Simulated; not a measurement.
## Lattice dynamics of Li2Se (Fm-3m)

The cell of Li2Se (Fm-3m) is at rest. What are its phonons? After the zone centre comes a 4×4×4 q mesh on a 8×8×8 k mesh.

Main program and level: unnamed code; DFT LDA, scalar-relativistic, plane waves, PAW.

Most raw output is cut from this account.

### Step 1. Set-up

The structure is cubic, space group Fm-3m (No. 225). The conventional cell has a = 5.849 Å, b = 5.849 Å, c = 5.849 Å, α = 90.00°, β = 90.00°, γ = 90.00°. Nearest to Li lie 4 Se at 2.53 Å. Nearest to Se lie 8 Li at 2.53 Å. Farther neighbours and most contacts between anions are not listed.

### Step 2. Modes at Γ

The cell comes from relaxations at this level that are not shown. The zone centre comes first: it holds the modes that light can see, as far as symmetry allows. The response to a homogeneous field gives the Born charges and the dielectric tensor.

input.yaml

```yaml
crystal:
  lattice:
    - [0.0, 2.9244602819, 2.9244602819]
    - [2.9244602819, 0.0, 2.9244602819]
    - [2.9244602819, 2.9244602819, 0.0]
  atoms:
    - { symbol: Li, position: [0.25, 0.25, 0.25] }
    - { symbol: Li, position: [0.75, 0.75, 0.75] }
    - { symbol: Se, position: [0.0, 0.0, 0.0] }
kpoints:
  mp_grid: { grid: [8, 8, 8] }
hamiltonian:
  xc: lda
scf:
  occupations: { method: fixed }
output:
  eigenvalues: true
phonons:
  method: dfpt
  dielectric: true
  rigid_motions: translations
```

On the command line:

```bash
dft run input.yaml --threads 4 --pin off --max-ram 7168MiB --backend cpu --events-out ev --progress --plain --runs-dir out
```

Elapsed: 14 s, on 4 threads of Arm Neoverse V2, shared host; peak memory 0.56 GiB; 54 s of CPU time.

This step gave:

```
gap on the k-mesh                                       : 2.743 eV
volume per atom                                         : 16.67 Å³
sum-rule residual before enforcement                    : 2.67e-5 eV/Å²
miss of the charge sum rule                             : 4.90e-6 e
estimated error of the dielectric tensor                : 0.01055
estimated error of the Born charges                     : 0.01670 e
point group                                             : m-3m
highest optical mode at the zone centre (no LO-TO term) : 364.4 cm⁻¹
lowest optical zone-centre mode                         : 302.2 cm⁻¹
mean high-frequency dielectric constant                 : 4.452
largest Born charge (third of the trace)                : -1.842 e
mean static dielectric constant                         : 7.546
top of the zone-centre spectrum with the field          : 393.5 cm⁻¹
```

Without the LO-TO term. Patterns of degenerate modes are one choice out of their space. Modes at Γ, with each element's share of the kinetic energy:

| mode | frequency (cm⁻¹) | symmetry | Li % | Se % |
| --- | --- | --- | --- | --- |
| 1 | 0.0 | acoustic | 15 | 85 |
| 2 | 0.0 | acoustic | 15 | 85 |
| 3 | 0.0 | acoustic | 15 | 85 |
| 4 | 302.2 | T1u | 85 | 15 |
| 5 | 302.2 | T1u | 85 | 15 |
| 6 | 302.2 | T1u | 85 | 15 |
| 7 | 364.4 | T2g | 100 | 0 |
| 8 | 364.4 | T2g | 100 | 0 |
| 9 | 364.4 | T2g | 100 | 0 |

Displacements in mode 6 (302.2 cm⁻¹), the largest set to 1:
```
Li1  0.00  1.00 -0.20
Li2  0.00  1.00 -0.20
Se3  0.00 -0.18  0.04
```

Displacements in mode 7 (364.4 cm⁻¹), the largest set to 1:
```
Li1  0.00 -1.00 -0.98
Li2  0.00  1.00  0.98
Se3  0.00  0.00  0.00
```

Optical modes at the zone centre, without and with the macroscopic field of the longitudinal modes; each column is sorted by frequency, so a row need not hold one and the same mode. Modes with and without the field, by row:

| rank among optical modes | no field (cm⁻¹) | q along (1, 0, 0) (cm⁻¹) |
| --- | --- | --- |
| 1 | 302.2 | 302.2 |
| 2 | 302.2 | 302.2 |
| 3 | 302.2 | 364.4 |
| 4 | 364.4 | 364.4 |
| 5 | 364.4 | 364.4 |
| 6 | 364.4 | 393.5 |

Born charge (rows field, columns displacement) (e), principal values of the symmetric part by kind of site:

| atom | atoms with these values | low | middle | high | mean |
| --- | --- | --- | --- | --- | --- |
| Li1 | 2 | 0.92 | 0.92 | 0.92 | 0.92 |
| Se3 | 1 | -1.84 | -1.84 | -1.84 | -1.84 |

In full for Li1:

```
0.92 0.00 0.00
0.00 0.92 0.00
0.00 0.00 0.92
```

High-frequency dielectric tensor:

```
4.45 0.00 0.00
0.00 4.45 0.00
0.00 0.00 4.45
```

Static dielectric tensor (ions relaxed, fixed cell):

```
7.55 0.00 0.00
0.00 7.55 0.00
0.00 0.00 7.55
```

Transverse modes. Infrared lines, with heights relative to the strongest:

| position (cm⁻¹) | label | relative intensity |
| --- | --- | --- |
| 302 | T1u | 100 |
| 364 | T2g | 0.0 |

Before it was imposed, the acoustic sum rule was missed by 2.7e-5 eV/Å² and the charge sum rule by 4.9e-6 e. Small misses are needed for a sound result but don't prove that mesh and cutoff are converged. The lowest optical mode is real, 302 cm⁻¹.

### Step 3. The dispersion

Stability and thermal properties need the whole zone. Linear response on a 4×4×4 q mesh gives force constants as far as a supercell of that size would, and the tensors from the zone-centre run are typed in so that the long-range dipole term is interpolated apart.

input.yaml, the sections that differ from step 2:

```yaml
phonons:
  method: dfpt
  qmesh: [4, 4, 4]
  temperatures: { t_max: 1000, t_step: 50 }
  qpath:
    path:
      - [[0.0, 0.0, 0.0], [0.5, 0.0, 0.5], [0.625, 0.25, 0.625]]
      - [[0.375, 0.375, 0.75], [0.0, 0.0, 0.0], [0.5, 0.5, 0.5], [0.5, 0.25, 0.75], [0.5, 0.0, 0.5]]
    npoints: 10
  non_analytic_term:
    high_frequency_dielectric_tensor: [[4.4519, 0.0, 0.0], [0.0, 4.4519, 0.0], [0.0, 0.0, 4.4519]]
    born_effective_charges:
      - { species: Li, tensor: [[0.9208, 0.0, 0.0], [0.0, 0.9208, 0.0], [0.0, 0.0, 0.9208]] }
      - { species: Li, tensor: [[0.9208, 0.0, 0.0], [0.0, 0.9208, 0.0], [0.0, 0.0, 0.9208]] }
      - { species: Se, tensor: [[-1.8416, 0.0, 0.0], [0.0, -1.8416, 0.0], [0.0, 0.0, -1.8416]] }
    source: "zone-centre run at this cell"
# crystal, kpoints, hamiltonian, scf, output: as in step 2
```

The job ended after 78 s (4 threads; peak memory 1.1 GiB; 5.1 min of CPU time).

Numbers from this step:

- sum-rule residual before enforcement: 2.34e-5 eV/Å²
- lowest frequency on the path: 0 cm⁻¹
- highest frequency on the path or at a solved wavevector: 474.7 cm⁻¹
- mean frequency: 263 cm⁻¹
- Debye temperature (second moment): 534 K
- logarithmic mean frequency: 229.5 cm⁻¹
- lowest mode on the q mesh (acoustic modes at Γ apart): 63.63 cm⁻¹
- zero-point energy per atom: 48.9 meV
- heat capacity at 300 K: 21.49 J/(mol atoms K)
- vibrational entropy at 300 K: 24.40 J/(mol atoms K)
- edges of the widest gap between branches, on path and mesh: 155.4, 257.1 cm⁻¹

Frequencies (cm⁻¹) solved at each irreducible wavevector; negative means imaginary. Frequencies by wavevector, by row:

| q in reciprocal lattice units | star | mode 1 | mode 2 | mode 3 | mode 4 | mode 5 | mode 6 | mode 7 | mode 8 | mode 9 |
| --- | --- | --- | --- | --- | --- | --- | --- | --- | --- | --- |
| 0 0 0 | 1 | 0 | 0 | 0 | 302.2 | 302.2 | 302.2 | 364.4 | 364.4 | 364.4 |
| 0 0 0.25 | 8 | 63.6 | 63.6 | 112.6 | 311.8 | 311.8 | 336.4 | 351.2 | 351.2 | 406.7 |
| 0 0 -0.5 | 4 | 85.2 | 85.2 | 155.4 | 327.2 | 330.3 | 330.3 | 331.1 | 331.1 | 403.7 |
| 0 0.25 0.25 | 6 | 81.4 | 81.4 | 116.9 | 285.8 | 285.8 | 317.1 | 366.1 | 366.1 | 431.4 |
| 0 0.25 -0.5 | 24 | 103.3 | 117.5 | 146.2 | 280.8 | 286.1 | 292.2 | 361.7 | 364.9 | 434 |
| 0 0.25 -0.25 | 12 | 92.5 | 110.3 | 138.7 | 276.3 | 313.3 | 324.7 | 344.4 | 355.6 | 417.1 |
| 0 -0.5 -0.5 | 3 | 117.7 | 117.7 | 153.7 | 261 | 265.9 | 265.9 | 369.8 | 369.8 | 474.7 |
| 0.25 -0.5 -0.25 | 6 | 126.3 | 135.4 | 135.4 | 257.1 | 269.8 | 323.1 | 323.1 | 393.9 | 431.4 |

Interpolated from a 4×4×4 q mesh, with the LO-TO term (at Γ the limit along the path; where Γ stands inside the path, tables give the limit on arrival). The phonon branches at the labelled points (cm⁻¹):

| point | branch 1 | branch 2 | branch 3 | branch 4 | branch 5 | branch 6 | branch 7 | branch 8 | branch 9 |
| --- | --- | --- | --- | --- | --- | --- | --- | --- | --- |
| Γ | 0 | 0 | 0 | 302 | 302 | 364 | 364 | 364 | 394 |
| halfway | 81 | 81 | 117 | 286 | 286 | 317 | 366 | 366 | 431 |
| X | 118 | 118 | 154 | 261 | 266 | 266 | 370 | 370 | 475 |
| halfway | 116 | 124 | 150 | 261 | 270 | 272 | 368 | 369 | 466 |
| U | 111 | 136 | 141 | 263 | 281 | 286 | 363 | 366 | 446 |
| jump to K | 111 | 136 | 141 | 263 | 281 | 286 | 363 | 366 | 446 |
| halfway | 77 | 88 | 122 | 283 | 331 | 332 | 346 | 354 | 408 |
| Γ | 0 | 0 | 0 | 302 | 302 | 364 | 364 | 364 | 394 |
| halfway | 64 | 64 | 113 | 312 | 312 | 336 | 351 | 351 | 407 |
| L | 85 | 85 | 155 | 327 | 330 | 330 | 331 | 331 | 404 |
| halfway | 102 | 114 | 150 | 283 | 288 | 326 | 330 | 375 | 420 |
| W | 126 | 135 | 135 | 257 | 270 | 323 | 323 | 394 | 431 |
| halfway | 122 | 123 | 148 | 259 | 268 | 284 | 357 | 378 | 457 |
| X | 118 | 118 | 154 | 261 | 266 | 266 | 370 | 370 | 475 |

The phonon density of states has structure finer than the step of the table below, so its rows give means over 20 cm⁻¹, whole bins alone (the curve runs from 2.5 to 478 cm⁻¹). Peaks (cm⁻¹: height): 112.5: 0.0445, 142.5: 0.0606, 282.5: 0.0514, 362.5: 0.0636, 412.5: 0.0264.

Tetrahedra on a 20×20×20 mesh, mean over bins of 5 cm-1. Interpolated from a 4×4×4 q mesh. Phonon density of states against wavenumber; means over each step:

| wavenumber (cm⁻¹) | phonon density of states (1/cm⁻¹/cell) |
| --- | --- |
| 20 | 5.7e-4 |
| 40 | 0.00251 |
| 60 | 0.00706 |
| 80 | 0.0210 |
| 100 | 0.0389 |
| 120 | 0.0364 |
| 140 | 0.0368 |
| 160 | 0.00669 |
| 180 | 0 |
| 200 | 0 |
| 220 | 0 |
| 240 | 0 |
| 260 | 0.0158 |
| 280 | 0.0490 |
| 300 | 0.0427 |
| 320 | 0.0353 |
| 340 | 0.0337 |
| 360 | 0.0524 |
| 380 | 0.0201 |
| 400 | 0.0103 |
| 420 | 0.0233 |
| 440 | 0.0123 |
| 460 | 0.00464 |

The partial phonon density of states has structure finer than the step of the table below, so its rows give means over 20 cm⁻¹, whole bins alone (the curve runs from -10 to 498 cm⁻¹). Peaks (cm⁻¹: height): Li 284.0: 0.0489, 363.9: 0.0598, 411.9: 0.0252; Se 111.5: 0.0409, 143.4: 0.0502.

Phonopy on the run's constants, 17x17x17 mesh, Gaussian sigma 3.6 cm-1. Interpolated from a 4×4×4 q mesh. Table of partial phonon density of states by wavenumber; means over each step; values in 1/cm⁻¹/cell:

| wavenumber (cm⁻¹) | Li | Se |
| --- | --- | --- |
| 0 | 5.2e-6 | 3.1e-5 |
| 20 | 8.6e-5 | 5.2e-4 |
| 40 | 3.5e-4 | 0.00222 |
| 60 | 8.4e-4 | 0.00623 |
| 80 | 0.00199 | 0.0191 |
| 100 | 0.00280 | 0.0358 |
| 120 | 0.00190 | 0.0342 |
| 140 | 8.9e-4 | 0.0358 |
| 160 | 8.4e-5 | 0.00708 |
| 180 | 0 | 0 |
| 200 | 0 | 0 |
| 220 | 0 | 0 |
| 240 | 3.8e-5 | 0 |
| 260 | 0.0161 | 2.5e-4 |
| 280 | 0.0469 | 0.00169 |
| 300 | 0.0403 | 0.00198 |
| 320 | 0.0339 | 0.00131 |
| 340 | 0.0329 | 8.8e-4 |
| 360 | 0.0509 | 0.00106 |
| 380 | 0.0200 | 4.7e-4 |
| 400 | 0.0101 | 5.6e-4 |
| 420 | 0.0225 | 5.7e-4 |
| 440 | 0.0120 | 1.4e-4 |
| 460 | 0.00471 | 2.7e-5 |
| 480 | 4.8e-4 | 6.5e-7 |

Harmonic thermodynamic functions per atom, from the density of states. Interpolated from a 4×4×4 q mesh. Thermodynamic functions, by row:

| T (K) | F_vib (meV/atom) | S (J/mol-atom/K) | C_V (J/mol-atom/K) |
| --- | --- | --- | --- |
| 0 | 48.9 | 0 | 0 |
| 50 | 48.65 | 1.812 | 3.995 |
| 100 | 46.55 | 6.427 | 9.997 |
| 200 | 34.69 | 16.29 | 18.24 |
| 300 | 13.44 | 24.4 | 21.49 |
| 400 | -15.28 | 30.79 | 22.89 |
| 500 | -49.97 | 35.98 | 23.59 |
| 600 | -89.58 | 40.32 | 23.99 |
| 700 | -133.3 | 44.04 | 24.23 |
| 800 | -180.7 | 47.29 | 24.4 |
| 900 | -231.2 | 50.17 | 24.51 |
| 1000 | -284.6 | 52.76 | 24.59 |

Harmonic mean-square displacement, third of the trace. Interpolated from a 4×4×4 q mesh. Mean square displacements, by row:

| T (K) | Li1 U_eq (Å²) | Li2 U_eq (Å²) | Se3 U_eq (Å²) |
| --- | --- | --- | --- |
| 0 | 0.00793 | 0.00793 | 0.00197 |
| 100 | 0.00899 | 0.00899 | 0.00347 |
| 300 | 0.01567 | 0.01567 | 0.00912 |
| 600 | 0.02858 | 0.02858 | 0.018 |

Symmetry leaves 8 wavevectors to solve. The lowest mode among them, the acoustic zeros apart, lies at q = (0, 0, 0.25) and is real, 63.6 cm⁻¹.

### Step 4. Finite displacements in a supercell

Finite displacements in a 2×2×2 supercell give force constants from forces alone. They are exact at the wavevectors that the supercell holds, where they check the linear-response result.

input.yaml: that of step 3 with these lines changed.

```diff
@@ -18,4 +18,4 @@
 phonons:
-  method: dfpt
-  qmesh: [4, 4, 4]
+  method: fd
+  supercell: [2, 2, 2]
   temperatures: { t_max: 1000, t_step: 50 }
```

Wall time 32 s (4 threads); peak memory 1.5 GiB.

This step gave:

```
atoms in the supercell               : 24
sum-rule residual before enforcement : 4.58e-5 eV/Å²
```

Interpolated from a 2×2×2 supercell, rough between the solved points, with the LO-TO term (at Γ the limit along the path; where Γ stands inside the path, tables give the limit on arrival). The phonon branches at the labelled points (cm⁻¹):

| point | branch 1 | branch 2 | branch 3 | branch 4 | branch 5 | branch 6 | branch 7 | branch 8 | branch 9 |
| --- | --- | --- | --- | --- | --- | --- | --- | --- | --- |
| Γ | 0 | 0 | 0 | 302 | 302 | 364 | 364 | 364 | 394 |
| halfway | 83 | 83 | 121 | 279 | 279 | 317 | 370 | 370 | 432 |
| X | 118 | 118 | 154 | 261 | 266 | 266 | 370 | 370 | 475 |
| halfway | 116 | 123 | 150 | 257 | 269 | 277 | 369 | 372 | 467 |
| U | 111 | 133 | 140 | 255 | 277 | 297 | 367 | 377 | 448 |
| jump to K | 111 | 133 | 140 | 255 | 277 | 297 | 367 | 377 | 448 |
| halfway | 77 | 88 | 126 | 274 | 329 | 336 | 352 | 364 | 402 |
| Γ | 0 | 0 | 0 | 302 | 302 | 364 | 364 | 364 | 394 |
| halfway | 65 | 65 | 116 | 312 | 312 | 344 | 351 | 351 | 399 |
| L | 85 | 85 | 155 | 327 | 330 | 330 | 331 | 331 | 404 |
| halfway | 101 | 113 | 148 | 269 | 292 | 327 | 342 | 391 | 415 |
| W | 123 | 133 | 133 | 247 | 278 | 325 | 325 | 415 | 430 |
| halfway | 120 | 122 | 146 | 252 | 274 | 285 | 358 | 385 | 460 |
| X | 118 | 118 | 154 | 261 | 266 | 266 | 370 | 370 | 475 |

The phonon density of states has structure finer than the step of the table below, so its rows give means over 20 cm⁻¹, whole bins alone (the curve runs from 2.5 to 478 cm⁻¹). Peaks (cm⁻¹: height): 112.5: 0.0463, 142.5: 0.0701, 277.5: 0.0463, 362.5: 0.0554, 407.5: 0.0313.

Tetrahedra on a 18×18×18 mesh, mean over bins of 5 cm-1. Interpolated from a 2×2×2 supercell, rough between the solved points. Phonon density of states against wavenumber; means over each step:

wavenumber (cm⁻¹), phonon density of states (1/cm⁻¹/cell) and a bar:
```
       20     0.0005 
       40     0.0023 ##
       60     0.0067 ####
       80     0.0211 ##############
      100     0.0402 ##########################
      120     0.0358 #######################
      140     0.0377 #########################
      160     0.0056 ####
      180     0.0000 
      200     0.0000 
      220     0.0000 
      240     0.0016 #
      260     0.0248 ################
      280     0.0415 ###########################
      300     0.0365 ########################
      320     0.0332 ######################
      340     0.0302 ####################
      360     0.0459 ##############################
      380     0.0278 ##################
      400     0.0226 ###############
      420     0.0190 ############
      440     0.0111 #######
      460     0.0053 ###
```

At Γ the two methods differ by at most 0.0 cm⁻¹.

### Step 5. Summary of results

| Item | Value |
| --- | --- |
| space group (within 0.01 Å) | Fm-3m |
| volume per atom | 16.7 Å³ |
| gap on the k-mesh | 2.74 eV |
| highest optical mode at the zone centre (no LO-TO term) | 364 cm⁻¹ |
| top of the zone-centre spectrum with the field | 393 cm⁻¹ |
| lowest optical zone-centre mode | 302 cm⁻¹ |
| mean high-frequency dielectric constant | 4.45 |
| mean static dielectric constant | 7.55 |
| largest Born charge (third of the trace) | -1.84 e |
| lowest mode on the q mesh (acoustic modes at Γ apart) | 63.6 cm⁻¹ |
| highest frequency on the path or at a solved wavevector | 475 cm⁻¹ |
| zero-point energy per atom | 48.9 meV |
| heat capacity at 300 K | 21.5 J/(mol atoms K) |
| vibrational entropy at 300 K | 24.4 J/(mol atoms K) |
| Debye temperature (second moment) | 534 K |
| imaginary modes on the 4×4×4 q mesh | none |

**Reading.** The structure is a minimum as far as tested: no mode is imaginary at the 8 irreducible wavevectors of the 4×4×4 mesh, and the softest away from the acoustic zeros lies at 64 cm⁻¹. Without the field, the optical modes at Γ span 302 to 364 cm⁻¹. The highest mode in this list at Γ, 364.4 cm⁻¹, is mostly motion of Li (100 % of the kinetic energy). With the macroscopic field of the longitudinal modes the top of the zone-centre spectrum lies at 393 cm⁻¹, against 364 cm⁻¹ without it. Lattice motion raises the mean dielectric constant from 4.452 to 7.546. The strongest infrared line is at 302 cm⁻¹. On the path and the mesh, the widest gap between branches runs from 155 to 257 cm⁻¹. Finite displacements and linear response differ by 0.0 cm⁻¹ in the highest zone-centre mode. The program warns that the interpolation holds no quadrupole term, so branches close to Γ can be off in this crystal. These are harmonic frequencies at zero temperature: anharmonic shifts, linewidths and thermal expansion are left out.

[Logs are printed without paths, hosts, clocks, repeated set-up lines and the standing remarks that a program may print on its own settings, such as how far it seeks lower states.]

[Hosts, paths, dates, database ids (printed as entryN), source tags and the programs' standing remarks are cut or masked in the printed files.]
